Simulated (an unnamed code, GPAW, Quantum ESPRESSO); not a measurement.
# Bands by layer and vacuum level of bilayer T-TaS2, part 5 of 9

Aim: the bands that angle-resolved photoemission would see on bilayer T-TaS2, and the vacuum level. The plain 1×1 cell leaves out the charge-density wave that the real sheet forms. Spin–orbit coupling is left out of the bands unless a step names it.

unnamed code, Quantum ESPRESSO 7.5 and GPAW 26.7.0; DFT, PBEsol, plane-wave PAW, default files, scalar-relativistic (the session's first sound run).

So far, work function, upper face (eV): step 3 (relaxation, PBEsol) 5.12; step 4 (bands by layer, PBEsol) 5.15; step 6 (Quantum ESPRESSO: planar potential) 5.15.

## Step 7: Projected DOS and spectra

Level of this step: DFT, PBEsol, plane waves, ultrasoft GBRV pseudopotentials, scalar-relativistic (Quantum ESPRESSO).

projwfc.x splits the states by atom and shell, which the spectra need, since each shell has its own cross section.

The input, projwfc.in:

```
&projwfc
  prefix = 'pes'
  outdir = './tmp'
  filpdos = 'pes'
  ngauss = 0
  degauss = 0.00882
  DeltaE = 0.05
  Emin = -27.39
  Emax = 14.61
/
```

Command:

```console
$ OMP_NUM_THREADS=1 mpirun -n 8 projwfc.x -in projwfc.in > projwfc.out
```

The log of the run:

```text
[banner, memory and clock lines left out]
Program PROJWFC v.7.5 starts

          URL

     ./tmp/pes.save/

     IMPORTANT: XC functional enforced from input :
     Exchange-correlation= PBESOL
                           (   1   4  10   8   0   0   0)
     Any further DFT definition will be discarded
     Please, verify this is what you really want

     negative rho (up, down):  1.965E-01 0.000E+00

     Gaussian broadening (read from input): ngauss,degauss=   0    0.008820

     Calling projwave ....
     one sub-group per band group will be used

     linear algebra parallelized on   4 procs

  Problem Sizes
  natomwfc =           42
  nx       =           21
  nbnd     =           33
  nkstot   =           19
  npwx     =          870
  nkb      =          122

     Atomic states used for projection
     (read from pseudopotential files):

     state #   1: atom   1 (S  ), wfc  1 (l=0 m= 1)
     state #   2: atom   1 (S  ), wfc  2 (l=1 m= 1)
     state #   3: atom   1 (S  ), wfc  2 (l=1 m= 2)
     state #   4: atom   1 (S  ), wfc  2 (l=1 m= 3)
     state #   5: atom   2 (Ta ), wfc  1 (l=0 m= 1)
     state #   6: atom   2 (Ta ), wfc  2 (l=1 m= 1)
     state #   7: atom   2 (Ta ), wfc  2 (l=1 m= 2)
     state #   8: atom   2 (Ta ), wfc  2 (l=1 m= 3)
     state #   9: atom   2 (Ta ), wfc  3 (l=2 m= 1)
     state #  10: atom   2 (Ta ), wfc  3 (l=2 m= 2)
     state #  11: atom   2 (Ta ), wfc  3 (l=2 m= 3)
     state #  12: atom   2 (Ta ), wfc  3 (l=2 m= 4)
     state #  13: atom   2 (Ta ), wfc  3 (l=2 m= 5)
     state #  14: atom   2 (Ta ), wfc  4 (l=0 m= 1)
     state #  15: atom   2 (Ta ), wfc  5 (l=1 m= 1)
     state #  16: atom   2 (Ta ), wfc  5 (l=1 m= 2)
     state #  17: atom   2 (Ta ), wfc  5 (l=1 m= 3)
     state #  18: atom   3 (S  ), wfc  1 (l=0 m= 1)
     state #  19: atom   3 (S  ), wfc  2 (l=1 m= 1)
     state #  20: atom   3 (S  ), wfc  2 (l=1 m= 2)
     state #  21: atom   3 (S  ), wfc  2 (l=1 m= 3)
     state #  22: atom   4 (S  ), wfc  1 (l=0 m= 1)
     state #  23: atom   4 (S  ), wfc  2 (l=1 m= 1)
     state #  24: atom   4 (S  ), wfc  2 (l=1 m= 2)
     state #  25: atom   4 (S  ), wfc  2 (l=1 m= 3)
     state #  26: atom   5 (Ta ), wfc  1 (l=0 m= 1)
     state #  27: atom   5 (Ta ), wfc  2 (l=1 m= 1)
     state #  28: atom   5 (Ta ), wfc  2 (l=1 m= 2)
     state #  29: atom   5 (Ta ), wfc  2 (l=1 m= 3)
     state #  30: atom   5 (Ta ), wfc  3 (l=2 m= 1)
     state #  31: atom   5 (Ta ), wfc  3 (l=2 m= 2)
     state #  32: atom   5 (Ta ), wfc  3 (l=2 m= 3)
     state #  33: atom   5 (Ta ), wfc  3 (l=2 m= 4)
     state #  34: atom   5 (Ta ), wfc  3 (l=2 m= 5)
     state #  35: atom   5 (Ta ), wfc  4 (l=0 m= 1)
     state #  36: atom   5 (Ta ), wfc  5 (l=1 m= 1)
     state #  37: atom   5 (Ta ), wfc  5 (l=1 m= 2)
     state #  38: atom   5 (Ta ), wfc  5 (l=1 m= 3)
     state #  39: atom   6 (S  ), wfc  1 (l=0 m= 1)
     state #  40: atom   6 (S  ), wfc  2 (l=1 m= 1)
     state #  41: atom   6 (S  ), wfc  2 (l=1 m= 2)
     state #  42: atom   6 (S  ), wfc  2 (l=1 m= 3)

 k =   0.0000000000  0.0000000000  0.0000000000
==== e(   1) =   -66.09878 eV ====
     psi = 0.486*[#   5]+0.486*[#  26]+0.004*[#  19]+0.004*[#  23]+0.004*[#   2]
          +0.004*[#  40]+0.003*[#  14]+0.003*[#  35]+0.002*[#   9]+0.002*[#  30]

    |psi|^2 = 1.000
==== e(   2) =   -66.09878 eV ====
     psi = 0.487*[#   5]+0.487*[#  26]+0.004*[#   2]+0.003*[#  14]+0.003*[#  35]
          +0.004*[#  40]+0.003*[#  19]+0.003*[#  23]+0.001*[#   9]+0.001*[#  30]

    |psi|^2 = 1.000
==== e(   3) =   -32.56325 eV ====
     psi = 0.488*[#   6]+0.488*[#  27]+0.004*[#  15]+0.004*[#  36]+0.002*[#  18]
          +0.002*[#  22]+0.002*[#   1]+0.002*[#  39]+0.002*[#  19]+0.002*[#  23]
          +0.002*[#   2]+0.002*[#  40]
    |psi|^2 = 1.000
==== e(   4) =   -32.56306 eV ====
     psi = 0.488*[#   6]+0.488*[#  27]+0.004*[#  15]+0.004*[#  36]+0.002*[#   1]
          +0.002*[#  18]+0.002*[#  22]+0.002*[#  39]+0.002*[#   2]+0.002*[#  40]
          +0.001*[#  19]+0.001*[#  23]
    |psi|^2 = 1.000
==== e(   5) =   -32.50747 eV ====
     psi = 0.244*[#   7]+0.244*[#   8]+0.244*[#  28]+0.244*[#  29]+0.005*[#  16]
          +0.005*[#  17]+0.005*[#  37]+0.005*[#  38]
    |psi|^2 = 1.000
==== e(   6) =   -32.50747 eV ====
     psi = 0.244*[#   7]+0.244*[#   8]+0.244*[#  28]+0.244*[#  29]+0.005*[#  16]
          +0.005*[#  17]+0.005*[#  37]+0.005*[#  38]
    |psi|^2 = 1.000
==== e(   7) =   -32.50733 eV ====
     psi = 0.244*[#   7]+0.244*[#   8]+0.244*[#  28]+0.244*[#  29]+0.005*[#  16]
          +0.005*[#  17]+0.005*[#  37]+0.005*[#  38]
    |psi|^2 = 1.000
==== e(   8) =   -32.50733 eV ====
     psi = 0.244*[#   7]+0.244*[#   8]+0.244*[#  28]+0.244*[#  29]+0.005*[#  16]
          +0.005*[#  17]+0.005*[#  37]+0.005*[#  38]
    |psi|^2 = 1.000
==== e(   9) =   -12.38384 eV ====
     psi = 0.202*[#  14]+0.202*[#  35]+0.174*[#  18]+0.174*[#  22]+0.103*[#   1]
          +0.103*[#  39]+0.010*[#  15]+0.010*[#  36]+0.006*[#   5]+0.006*[#  26]
          +0.004*[#   2]+0.004*[#  40]
    |psi|^2 = 0.999
==== e(  10) =   -12.11712 eV ====
     psi = 0.197*[#  14]+0.197*[#  35]+0.150*[#   1]+0.150*[#  39]+0.125*[#  18]
          +0.125*[#  22]+0.011*[#  19]+0.011*[#  23]+0.007*[#   5]+0.007*[#  26]
          +0.005*[#   2]+0.005*[#  40]+0.004*[#  15]+0.004*[#  36]
    |psi|^2 = 0.999
==== e(  11) =   -10.87230 eV ====
     psi = 0.197*[#  15]+0.197*[#  36]+0.189*[#   1]+0.189*[#  39]+0.098*[#  18]
          +0.098*[#  22]+0.008*[#   6]+0.008*[#  27]+0.006*[#  14]+0.006*[#  35]
          +0.001*[#   2]+0.001*[#  40]
    |psi|^2 = 0.999
==== e(  12) =   -10.48650 eV ====
     psi = 0.181*[#  18]+0.181*[#  22]+0.165*[#  15]+0.165*[#  36]+0.140*[#   1]
          +0.140*[#  39]+0.009*[#   6]+0.009*[#  27]+0.002*[#  19]+0.002*[#  23]
          +0.001*[#  14]+0.001*[#  35]
    |psi|^2 = 0.999
==== e(  13) =    -4.24772 eV ====
     psi = 0.202*[#  19]+0.202*[#  23]+0.139*[#   9]+0.139*[#  30]+0.087*[#   2]
          +0.087*[#  40]+0.031*[#   1]+0.031*[#  39]+0.020*[#  14]+0.020*[#  35]
          +0.009*[#  18]+0.009*[#  22]+0.007*[#   5]+0.007*[#  26]
    |psi|^2 = 0.994
==== e(  14) =    -3.34830 eV ====
     psi = 0.171*[#   9]+0.171*[#  30]+0.162*[#   2]+0.162*[#  40]+0.070*[#  19]
          +0.070*[#  23]+0.042*[#  18]+0.042*[#  22]+0.023*[#   1]+0.023*[#  39]
          +0.019*[#  14]+0.019*[#  35]+0.007*[#   5]+0.007*[#  26]+0.002*[#  15]
          +0.002*[#  36]
    |psi|^2 = 0.991
==== e(  15) =    -1.21982 eV ====
     psi = 0.106*[#  12]+0.106*[#  13]+0.106*[#  33]+0.106*[#  34]+0.060*[#  20]
          +0.060*[#  21]+0.060*[#  24]+0.060*[#  25]+0.051*[#   3]+0.051*[#   4]
          +0.051*[#  41]+0.051*[#  42]+0.031*[#  10]+0.031*[#  11]+0.031*[#  31]
[...]
+0.003*[#  37]+0.003*[#  38]
[...]
+0.003*[#  37]+0.003*[#  38]
[...]
+0.003*[#  37]+0.003*[#  38]
[...]
+0.003*[#  37]+0.003*[#  38]
[...]
+0.002*[#  25]
[...]
+0.002*[#  25]
[...]
+0.002*[#  42]
[...]
+0.002*[#  42]
[...]
+0.006*[#   1]+0.006*[#  39]+0.004*[#  15]+0.004*[#  36]
[...]
+0.050*[#  34]
[...]
+0.050*[#  34]
[...]
+0.053*[#  32]
[...]
k =   0.0000000000  0.0962250449  0.0000000000
[...]
+0.001*[#   9]+0.001*[#  30]
[...]
+0.001*[#   9]+0.001*[#  30]+0.001*[#  14]+0.001*[#  35]
[...]
+0.001*[#  23]+0.001*[#  40]
[...]
+0.001*[#  23]+0.001*[#  40]
[...]
+0.005*[#  17]+0.005*[#  37]+0.005*[#  38]
[...]
+0.005*[#  17]+0.005*[#  37]+0.005*[#  38]
[...]
+0.003*[#  40]
[...]
+0.005*[#  40]+0.004*[#  15]+0.004*[#  36]
[...]
+0.001*[#  40]
[...]
+0.001*[#  35]
[...]
+0.001*[#  36]
[...]
+0.008*[#   2]+0.008*[#  40]+0.004*[#   9]+0.004*[#  30]
[...]
+0.002*[#  11]+0.002*[#  31]+0.002*[#  32]
[...]
+0.002*[#  36]+0.002*[#   1]+0.002*[#  39]
[...]
+0.002*[#  37]+0.002*[#  38]
[...]
+0.002*[#  37]+0.002*[#  38]
[...]
+0.001*[#  37]+0.001*[#  38]
[...]
+0.005*[#  35]+0.003*[#   1]+0.003*[#  39]
[...]
+0.025*[#  41]+0.025*[#  42]+0.001*[#  14]+0.001*[#  35]
[...]
+0.005*[#  36]+0.003*[#  14]+0.003*[#  35]
[...]
+0.001*[#  17]+0.001*[#  37]+0.001*[#  38]+0.001*[#  40]
[...]
+0.015*[#  18]+0.015*[#  22]+0.002*[#  19]+0.002*[#  23]
[...]
k =   0.0000000000  0.1924500897  0.0000000000
[...]
+0.004*[#  35]+0.001*[#   6]+0.001*[#  27]
[...]
+0.005*[#  17]+0.005*[#  37]+0.005*[#  38]
[...]
+0.005*[#  17]+0.005*[#  37]+0.005*[#  38]
[...]
+0.001*[#   3]+0.001*[#   4]+0.001*[#  41]+0.001*[#  42]
[...]
+0.001*[#  17]+0.001*[#  37]+0.001*[#  38]+0.002*[#  40]
[...]
+0.003*[#  34]+0.003*[#  19]+0.003*[#  23]
[...]
+0.001*[#  11]+0.001*[#  31]+0.001*[#  32]
[...]
+0.002*[#   1]+0.002*[#  39]+0.001*[#  14]+0.001*[#  35]
[...]
+0.002*[#  38]+0.002*[#  39]+0.001*[#  14]+0.001*[#  35]
[...]
+0.001*[#  38]+0.001*[#  39]+0.001*[#  14]+0.001*[#  35]
[...]
+0.002*[#   1]+0.002*[#  15]+0.002*[#  36]+0.002*[#  39]
[...]
+0.002*[#  37]+0.002*[#  38]+0.001*[#  14]+0.001*[#  35]
[...]
k =   0.0000000000  0.2886751346  0.0000000000
[...]
k =   0.0000000000  0.3849001794  0.0000000000
[...]
k =   0.0000000000  0.4811252243  0.0000000000
[...]
k =   0.0000000000 -0.5773502691  0.0000000000
[...]
+0.001*[#  18]+0.001*[#  22]
[...]
k =   0.0833333333  0.1443375673  0.0000000000
[...]
+0.001*[#  23]+0.001*[#  40]
[...]
+0.001*[#  19]+0.001*[#  23]
[...]
[... cut ...]
40]
[...]
+0.001*[#  15]+0.001*[#  35]+0.001*[#  36]
[...]
+0.007*[#  15]+0.007*[#  36]+0.006*[#  18]+0.006*[#  22]
[...]
+0.003*[#   1]+0.003*[#  39]
[...]
+0.002*[#  15]+0.002*[#  36]
[...]
+0.001*[#   2]+0.001*[#  40]
[...]
+0.002*[#   5]+0.002*[#  26]+0.001*[#  15]+0.001*[#  36]
[...]
k =   0.1666666667  0.3849001794  0.0000000000
[...]
+0.001*[#  42]
[...]
+0.001*[#  37]+0.001*[#  38]+0.001*[#  39]
[...]
+0.001*[#  38]+0.001*[#   1]+0.001*[#  39]
[...]
+0.003*[#  17]+0.003*[#  37]+0.003*[#  38]
[...]
+0.003*[#  17]+0.003*[#  37]+0.003*[#  38]
[...]
+0.001*[#   3]+0.001*[#   4]+0.001*[#  41]+0.001*[#  42]
[...]
+0.001*[#  41]+0.001*[#  42]
[...]
+0.003*[#  23]+0.003*[#  35]+0.001*[#   6]+0.001*[#  27]
[...]
+0.001*[#  26]
[...]
+0.002*[#  26]
[...]
+0.002*[#  26]
[...]
+0.002*[#  29]+0.002*[#  15]+0.002*[#  36]
[...]
+0.001*[#   8]+0.001*[#  28]+0.001*[#  29]
[...]
+0.002*[#   9]+0.002*[#  18]+0.002*[#  22]+0.002*[#  30]
[...]
+0.001*[#  29]
[...]
+0.005*[#  18]+0.005*[#  22]+0.002*[#  15]+0.002*[#  36]
[...]
+0.002*[#   1]+0.002*[#  39]
[...]
+0.001*[#  38]
    |psi|^2 = 0.994
==== e(  24) =     0.40403 eV ====
     psi = 0.108*[#   2]+0.108*[#  40]+0.084*[#  19]+0.084*[#  23]+0.074*[#  20]
[...]
|psi|^2 = 0.991
==== e(  25) =     2.79679 eV ====
     psi = 0.093*[#   9]+0.093*[#  30]+0.080*[#  12]+0.080*[#  13]+0.080*[#  33]
[...]
+0.001*[#  22]
    |psi|^2 = 0.967
==== e(  26) =     3.02634 eV ====
     psi = 0.153*[#   9]+0.153*[#  30]+0.066*[#  12]+0.066*[#  13]+0.066*[#  33]
[...]
+0.013*[#  24]+0.013*[#  25]+0.001*[#  18]+0.001*[#  22]
    |psi|^2 = 0.977
==== e(  27) =     3.60848 eV ====
     psi = 0.109*[#  12]+0.109*[#  13]+0.109*[#  33]+0.109*[#  34]+0.071*[#   9]
[...]
|psi|^2 = 0.965
==== e(  28) =     4.01175 eV ====
     psi = 0.101*[#  12]+0.101*[#  13]+0.101*[#  33]+0.101*[#  34]+0.038*[#   3]
[...]
+0.001*[#  36]
    |psi|^2 = 0.976
==== e(  29) =     5.50050 eV ====
     psi = 0.133*[#  12]+0.133*[#  13]+0.133*[#  33]+0.133*[#  34]+0.129*[#   9]
[...]
+0.012*[#  42]+0.003*[#  19]+0.003*[#  23]+0.002*[#   2]+0.002*[#  40]
          +0.002*[#  16]+0.002*[#  17]+0.002*[#  37]+0.002*[#  38]
    |psi|^2 = 0.959
==== e(  30) =     5.59860 eV ====
     psi = 0.146*[#   9]+0.146*[#  30]+0.129*[#  12]+0.129*[#  13]+0.129*[#  33]
          +0.129*[#  34]+0.023*[#  14]+0.023*[#  35]+0.013*[#   3]+0.013*[#   4]
          +0.013*[#  41]+0.013*[#  42]+0.010*[#  20]+0.010*[#  21]+0.010*[#  24]
          +0.010*[#  25]+0.005*[#   2]+0.005*[#  40]+0.004*[#  19]+0.004*[#  23]
          +0.003*[#  10]+0.003*[#  11]+0.003*[#  31]+0.003*[#  32]+0.001*[#  16]
          +0.001*[#  17]+0.001*[#  37]+0.001*[#  38]
    |psi|^2 = 0.981
==== e(  31) =     5.82305 eV ====
     psi = 0.124*[#  10]+0.124*[#  11]+0.124*[#  31]+0.124*[#  32]+0.032*[#   3]
          +0.032*[#   4]+0.032*[#  41]+0.032*[#  42]+0.025*[#   9]+0.025*[#  30]
          +0.022*[#  20]+0.022*[#  21]+0.022*[#  24]+0.022*[#  25]+0.012*[#   2]
          +0.012*[#  40]+0.011*[#  18]+0.011*[#  22]+0.010*[#   1]+0.010*[#  39]
          +0.009*[#  16]+0.009*[#  17]+0.009*[#  37]+0.009*[#  38]+0.
```

This step gave:

```yaml
share_of_occupied_states_in_no_projected_shell: 0.0075 of the occupied states in the window
dos_at_the_fermi_level: 2.656 states/eV/cell
```

The DOS has structure finer than the step of the table below, so its rows give means over 1 eV, whole bins alone (the curve runs from -16.7 to 3.47 eV). Peaks (eV: height): total -13.0: 8.30, -5.4: 6.04, -3.7: 8.87, -2.6: 6.62; S 3p -5.4: 3.66, -4.6: 3.65, -3.9: 5.32, -2.6: 5.23; Ta 5d -3.7: 3.23, 0.3: 2.69, 2.5: 3.71, 3.0: 4.21; S 3s -13.0: 5.78; Ta 6p -13.0: 1.21, -5.1: 0.609, -2.6: 0.261.

The DOS by E, zero at the Fermi level; means over each step; values in states/eV/cell:

```
E (eV)  total     S 3p    Ta 5d    S 3s    Ta 6p   Ta 6s
   -16      0        0        0       0        0       0
   -15  0.352  0.00681   6.7e-4   0.187   0.0462   0.111
   -14   1.46   0.0291   0.0569   0.824    0.339   0.210
   -13   6.00   0.0587    0.731    4.15    0.947   0.111
   -12  0.187  0.00126  0.00626   0.139   0.0403  5.5e-4
   -11      0        0        0       0        0       0
   -10      0        0        0       0        0       0
    -9      0        0        0       0        0       0
    -8      0        0        0       0        0       0
    -7  0.797    0.461    0.211  0.0218  0.00645  0.0901
    -6   3.08     1.82    0.753   0.128    0.119   0.234
    -5   5.17     3.17     1.27   0.177    0.405   0.109
    -4   6.41     3.84     2.07   0.202    0.180  0.0703
    -3   4.57     3.34    0.779   0.179    0.181  0.0563
    -2   3.57     2.88    0.463  0.0640    0.113  0.0205
    -1   1.29    0.575    0.642  0.0233   0.0146  0.0109
     0   2.58    0.718     1.72  0.0279   0.0200  0.0198
     1   2.68    0.888     1.66  0.0178   0.0248  0.0158
     2   3.18    0.709     2.28  0.0319   0.0509  0.0276
```

This run's widths, added to any smearing of the DOS itself: Gaussian 0.6 eV, Lorentzian 0.1 eV plus 0.08 an eV of depth. The intensity by binding energy, zero at the Fermi level; values in % of the maximum within 13 eV:

```
binding energy (eV)  21.2 eV  60 eV  150 eV  1486.7 eV  8047.8 eV
                 -1     1.62   1.72    1.65       1.84       1.45
                  0     26.6   26.6    12.9       30.3       24.6
                  1     28.6   28.5    21.6       30.1       22.9
                  2     49.3   47.7    70.3       40.1       23.3
                  3     65.6   65.1    83.7       60.5       40.8
                  4     95.9   96.0    96.0       96.0       70.4
                  5     66.5   66.4    72.8       65.8       49.5
                  6     42.3   42.3    46.5       44.0       35.9
                  7     14.9   15.3    16.5       16.4       14.0
                  8     3.32   4.13    4.56       4.95       4.51
                  9     1.55   2.84    3.21       4.02       4.02
                 10    0.939   3.22    3.73       5.27       5.63
                 11    0.641   5.70    6.68       10.2       11.3
                 12        -   18.2    21.5       33.8       37.8
                 13        -   48.0    55.7       89.8        101
                 14        -   24.7    29.7       47.7       55.8
                 15        -   8.68    10.9       17.2       21.0
                 16        -   3.38    4.15       6.48       7.69
```

Maxima picked by a test of local sharpness, so broad peaks and shoulders can be missing; peaks within 0.45 eV of a curve's cut are left out. Valence peaks, by row:

```
photon energy (eV)  binding energy (eV)  height (% of the maximum within 13 eV)  main shell  its share (%)
              21.2                3.801                                     100       Ta 5d          53.52
              21.2               0.4011                                   39.25       Ta 5d          77.97
                60                13.05                                   48.31        S 3s          76.98
                60                3.801                                     100       Ta 5d          53.44
                60               0.4011                                   39.13       Ta 5d           78.1
               150                13.05                                   56.02        S 3s          95.75
               150                3.801                                     100        S 3p          89.12
               150                2.601                                   88.65        S 3p          93.21
              1487                13.05                                   90.39        S 3s          83.32
              1487                3.801                                     100       Ta 5d          66.29
              1487               0.4011                                   44.12       Ta 5d          85.91
              8048                13.05                                   101.4        S 3s          82.51
              8048                3.851                                   73.03       Ta 5d          77.67
              8048               0.3511                                   35.49       Ta 5d          91.65
```

Spectra as before, but with a recipe of its own (widths, and in some runs the light), which changes peak heights and what is resolved: Gaussian 0.6 eV, Lorentzian 0.1 eV plus 0.08 times the binding energy, linear light, analyser at 0°, emission 0° from the normal, Fermi edge at 20 K; some photon energies differ too.

(Continued in part 6 of 9.)

[Logs are printed without paths, hosts, clocks, repeated set-up lines and the standing remarks that a program may print on its own settings, such as how far it seeks lower states.]

[Hosts, paths, dates, database ids (printed as entryN), source tags and the programs' standing remarks are cut or masked in the printed files.]

[Maps of the electrostatic potential energy from the unnamed code leave out the sawtooth potential of an applied field or a dipole correction, so their vacuum need not be flat; work functions include it.]
